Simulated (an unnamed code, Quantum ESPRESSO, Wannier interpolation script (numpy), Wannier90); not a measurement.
# Spin Hall response of NbC, part 2 of 3

Wanted: a Wannier model of NbC with spin–orbit coupling and its spin Hall conductivity.

Quantum ESPRESSO and Wannier90; PBE, plane waves, spinors with spin–orbit coupling; Wannier interpolation.

So far. Step 2 (SCF on spinors): The run, held to time reversal, converged; its Fermi energy lies at 18.96 eV on this program's zero.

## 7. Check of the interpolation

Level of this step: PBE plane-wave DFT on spinors with spin-orbit coupling, PseudoDojo norm-conserving fully relativistic potentials; Wannier interpolation (Wannier90).

Before any sum the model is held against the path.

w.win reads:

```
(the same file with)
geninterp = true
```

Run with:

```
$ OMP_NUM_THREADS=1 postw90.x w > geninterp.out
```

Output:

```text
[excerpt: banners, tables of k-points and intermediate centres left out]
                                    SYSTEM
                                    ------
                              Lattice Vectors (Ang)
                    a_1     0.000000   2.234550   2.234550
                    a_2     2.234550   0.000000   2.234550
                    a_3     2.234550   2.234550   0.000000
                   Unit Cell Volume:      22.31517  (Ang^3)
                        Reciprocal-Space Vectors (Ang^-1)
                    b_1    -1.405917   1.405917   1.405917
                    b_2     1.405917  -1.405917   1.405917
                    b_3     1.405917   1.405917  -1.405917
 *----------------------------------------------------------------------------*
 |   Site       Fractional Coordinate          Cartesian Coordinate (Ang)     |
 +----------------------------------------------------------------------------+
 | nb   1   0.00000   0.00000   0.00000   |    0.00000   0.00000   0.00000    |
 | c    1   0.50000   0.50000   0.50000   |    2.23455   2.23455   2.23455    |
 *----------------------------------------------------------------------------*
 *-------------------------------- POSTW90 -----------------------------------*
 |  Number of Wannier Functions               :                26             |
 |  Number of electrons per state             :                 1             |
 |  Scissor shift applied to conduction bands :             0.000             |
 |  Number of valence bands                   :       not defined             |
 |  Fermi energy (eV)                         :             0.000             |
 |  Output verbosity (1=low, 5=high)          :                 1             |
 |  Timing Level (1=low, 5=high)              :                 1             |
[... cut ...]
 |  Global interpolation k-points defined     :                 F             |
 *----------------------------------------------------------------------------*
 *----------------------------------------------------------------------------*
 *------------------------Generic Band Interpolation--------------------------*
 |  Compute Properties at given k-points      :                 T             |
 |  Calculate band gradients                  :                 F             |
 |  Write data into a single file             :                 T             |
 *----------------------------------------------------------------------------*
 *---------------------------------- K-MESH ----------------------------------*
 +----------------------------------------------------------------------------+
 |                    Distance to Nearest-Neighbour Shells                    |
 |                    ------------------------------------                    |
 |          Shell             Distance (Ang^-1)          Multiplicity         |
 |          -----             -----------------          ------------         |
 +----------------------------------------------------------------------------+
 | The b-vectors are chosen automatically                                     |
 | The following shells are used:                       1                     |
 +----------------------------------------------------------------------------+
 |                        Shell   # Nearest-Neighbours                        |
 |                        -----   --------------------                        |
 |                          1               8                                 |
 +----------------------------------------------------------------------------+
 | Completeness relation is fully satisfied [Eq. (B1), PRB 56, 12847 (1997)]  |
 +----------------------------------------------------------------------------+
 |                  b_k Vectors (Ang^-1) and Weights (Ang^2)                  |
 |                  ----------------------------------------                  |
 |            No.         b_k(x)      b_k(y)      b_k(z)        w_b           |
 |            ---        --------------------------------     --------        |
 +----------------------------------------------------------------------------+
 |                           b_k Directions (Ang^-1)                          |
 |                           -----------------------                          |
 |            No.           x           y           z                         |
 |            ---        --------------------------------                     |
 +----------------------------------------------------------------------------+
 Reading restart information from file w.chk :
 written on   at 19:28:29 ... done
 *---------------------------------------------------------------------------*
 |                      Generic Band Interpolation routines                  |
 *---------------------------------------------------------------------------*
 |                                All done.                                  |
 *---------------------------------------------------------------------------*
 *===========================================================================*
 *===========================================================================*
 All done: postw90 exiting
```

Wannier model against the run's bands. Electronic bands along the path, in eV, zero at the Fermi level; # counts the bands kept:

```
  point     #7     #8     #9    #10    #11    #12   #13   #14
      Γ  -0.26  -0.26  -0.19  -0.19  -0.19  -0.19  0.41  0.41
halfway  -2.05  -2.05   1.16   1.16   2.83   2.83  2.91  2.91
      X  -1.22  -1.22   2.04   2.04   3.28   3.28  3.40  3.40
halfway  -1.15  -1.15   3.10   3.10   3.36   3.36  3.49  3.49
      U  -0.27  -0.27   2.52   2.52   3.56   3.56  5.83  5.83
halfway   1.44   1.44   1.46   1.46   3.44   3.44  5.95  5.95
      K  -0.27  -0.27   2.52   2.52   3.56   3.56  5.83  5.83
halfway  -0.01  -0.01   1.87   1.87   2.15   2.15  3.96  3.96
      Γ  -0.26  -0.26  -0.19  -0.19  -0.19  -0.19  0.41  0.41
halfway   0.26   0.26   0.27   0.27   1.15   1.15  5.67  5.67
      L   2.21   2.21   2.21   2.21   3.81   3.81  7.88  7.88
```

The same for DFT:

```
point     #7     #8     #9    #10    #11    #12   #13   #14
    Γ  -0.26  -0.26  -0.19  -0.19  -0.19  -0.19  0.41  0.41
    X  -1.23  -1.23   2.04   2.04   3.23   3.23  3.34  3.34
    U  -0.27  -0.27   2.53   2.53   3.46   3.46  5.62  5.62
    K  -0.27  -0.27   2.53   2.53   3.46   3.46  5.62  5.62
    Γ  -0.26  -0.26  -0.19  -0.19  -0.19  -0.19  0.41  0.41
    L   2.18   2.18   2.18   2.18   3.61   3.61  5.84  5.84
```

Numbers from this step:

```yaml
miss_along_the_path_near_the_fermi_energy_r_m_s: 0.0178 eV
miss_along_the_path_near_the_fermi_energy_largest: 0.1158 eV
```

## 8. Interpolation on dense meshes

The spin Berry curvature peaks sharply where spin–orbit coupling splits states near the Fermi energy, so the sum is repeated on finer meshes, and a temperature smooths the occupation step.

A script takes Wannier90's subspace and gauge as they are, with no iterations of its own, and reads the exact spin matrices. Pairs of states closer than 0.02 eV are damped in the spin and orbital sums (the key broadening serves the optics alone). Meshes are rounded to multiples of the Wannier mesh, and the results are averaged over the point group, which imposes its zeros and equalities. The key l_leaves_out drops the listed p shells from the orbital operator. 

berry.in reads:

```
seed = w
model = wannier90
reduce_mesh = true
fermi_energy = 18.95953
temperature = 300
threads = 2
electrons = 9
meshes = 30 30 30  65 65 65  95 95 95
outer_window = 5.33 59.51
frozen_window = 5.33 21.96
l_leaves_out = 2  # p shells of the metals
broadening = 0.1
```

Run with:

```
$ python berry.py berry.in
```

Output:

```text
Wannier interpolation of Berry-phase quantities

 bands 54, functions 26, k-points 125 (5 5 5), neighbours 8
 states in the outer window: 46 to 52; frozen: 12 to 18
 subspace: Omega_I = 20.0088 A^2 [...]; least singular value of the projections 5.19e-02; [...]; share on the trial orbitals 0.9774
 total spread 34.8723 A^2
   n      centre (A)                     spread (A^2)
   1    0.0000    0.0000    0.0000     2.2107
   2    0.0000    0.0000    0.0000     2.2107
   3    0.0000    0.0000    0.0000     2.3278
   4    0.0000    0.0000    0.0000     2.3278
   5    0.0000    0.0000    0.0000     2.3278
   6    0.0000    0.0000    0.0000     2.3278
[...]
sums are averaged over 96 operations of the point group (48 with time reversal)
 Fermi level of the model for 9 electrons at 300 K: 19.0072 eV (+48 meV from the typed one)
 model ready after 5 s

 anomalous Hall conductivity at the Fermi level (S/cm)
   mesh            T = 0: yz          zx          xy    |  T: yz          zx          xy       seconds   points summed
   30   30   30          0.0         0.0         0.0  |         0.0         0.0         0.0      15.5     27000
   65   65   65          0.0         0.0         0.0  |         0.0         0.0         0.0       6.1     10500
   95   95   95          0.0         0.0         0.0  |         0.0         0.0         0.0      15.7     27500
 mesh 30 30 30: spin Hall z:xy x:yz y:zx    -102.8    -102.8    -102.8; orbital    2289.9    2289.9    2289.9; Nernst   0.000   0.000   0.000
 mesh 65 65 65: spin Hall z:xy x:yz y:zx    -110.1    -110.1    -110.1; orbital    2288.7    2288.7    2288.7; Nernst   0.000   0.000   0.000
 mesh 95 95 95: spin Hall z:xy x:yz y:zx    -105.3    -105.3    -105.3; orbital    2288.1    2288.1    2288.1; Nernst   0.000   0.000   0.000
 largest part removed by the averaging on the shifted mesh 30 30 30 (noise of model and mesh): ahc 0, shc 13, ohc 70

 at the Fermi level, T = 300 K: states below 9.000, density of states 0.738 /eV a cell
[...]
plasma energies xx yy zz (eV):    7.487    7.487    7.487
[...]
spin Hall conductivity ((hbar/e) S/cm); rows current, columns field
   x         0.0        0.0        0.0
             0.0        0.0     -105.3
             0.0      105.3        0.0
   y         0.0        0.0      105.3
             0.0        0.0        0.0
          -105.3        0.0        0.0
   z         0.0     -105.3        0.0
           105.3        0.0        0.0
             0.0        0.0        0.0
 orbital (atom-centred) Hall conductivity ((hbar/e) S/cm); rows current, columns field
   x         0.0        0.0        0.0
             0.0        0.0     2288.1
             0.0    -2288.1        0.0
   y         0.0        0.0    -2288.1
             0.0        0.0        0.0
          2288.1        0.0        0.0
   z         0.0     2288.1        0.0
         -2288.1        0.0        0.0
             0.0        0.0        0.0
[...]
done after 42 s
```

Wall time 42 s (2 threads); peak memory 0.36 GiB.

Counting electrons on the dense mesh moves the Fermi energy by +48 meV from the typed one; the mesh and smearing of the self-consistent run and the miss of the model all enter. All sums of the script use the moved value.

The model follows the run's bands within 1.5 eV of the Fermi energy to 18 meV r.m.s. and 116 meV at worst, inside the 50 and 400 meV that were set as limits.

On the meshes from coarse to fine the spin Hall component z:xy at 300 K reads -103, -110 and -105 (hbar/e) S/cm. The last step changes it by about 5 %.

T = 300 K, mesh [95, 95, 95]. Table of spin Hall conductivity, z:xy = x:yz = y:zx by shift of the Fermi energy, zero at the neutral filling:

```
shift of the Fermi energy (eV)  spin Hall conductivity, z:xy = x:yz = y:zx ((hbar/e) S/cm)
                         -1.50                                                        -487
                         -1.35                                                        -317
                         -1.20                                                        -148
                         -1.05                                                       -99.3
                         -0.95                                                        -116
                         -0.80                                                        -232
                         -0.65                                                        -157
                         -0.50                                                        -123
                         -0.35                                                        -121
                         -0.20                                                        -127
                         -0.05                                                        -111
                          0.00                                                        -105
                          0.05                                                        -104
                          0.20                                                       -92.5
                          0.35                                                       -87.8
                          0.50                                                        -109
                          0.65                                                        -107
                          0.80                                                        -112
                          0.95                                                        -150
                          1.05                                                        -112
                          1.20                                                        -125
                          1.35                                                       -96.2
                          1.50                                                       -39.6
```

Lorentzian half width 0.1 eV; sound only where both levels lie in the frozen window. Interband conductivity, Re xx = Re yy = Re zz against photon energy:

```
photon energy (eV)  interband conductivity, Re xx = Re yy = Re zz (S/cm)
             0.000                                                   534
             0.200                                                   724
             0.400                                                  1181
             0.600                                                  1903
             0.800                                                  2301
             1.000                                                  1596
             1.200                                                  1477
             1.400                                                  1723
             1.600                                                  2033
             1.800                                                  2361
             2.000                                                  2733
             2.200                                                  3009
             2.400                                                  3000
             2.600                                                  3228
             2.800                                                  3575
             3.000                                                  4071
             3.200                                                  4956
             3.400                                                  7049
             3.600                                                  8244
             3.800                                                  7822
             4.000                                                  7404
             4.200                                                  8096
             4.400                                                  9325
             4.600                                                  9621
             4.800                                                  9270
             5.000                                                  8808
             5.200                                                  8435
             5.400                                                  8237
             5.600                                                  8321
             5.800                                                  8676
             6.000                                                  9349
```

[end of part 2 of 3]

[Logs and program files are shortened in this print: banners, set-up blocks, solver, clock and traceback lines can be left out without a mark of their own.]

[Logs are printed without paths, hosts, clocks, repeated set-up lines and the standing remarks that a program may print on its own settings, such as how far it seeks lower states.]

[Hosts, paths, dates, database ids (printed as entryN), source tags and the programs' standing remarks are cut or masked in the printed files.]

[Where a cell is said to come from a database of computed structures, the database is the Materials Project.]

[Lattice constants of own cells that a recipe calls measured were typed without a cited source.]

[This study's Quantum ESPRESSO runs used version 7.5.]
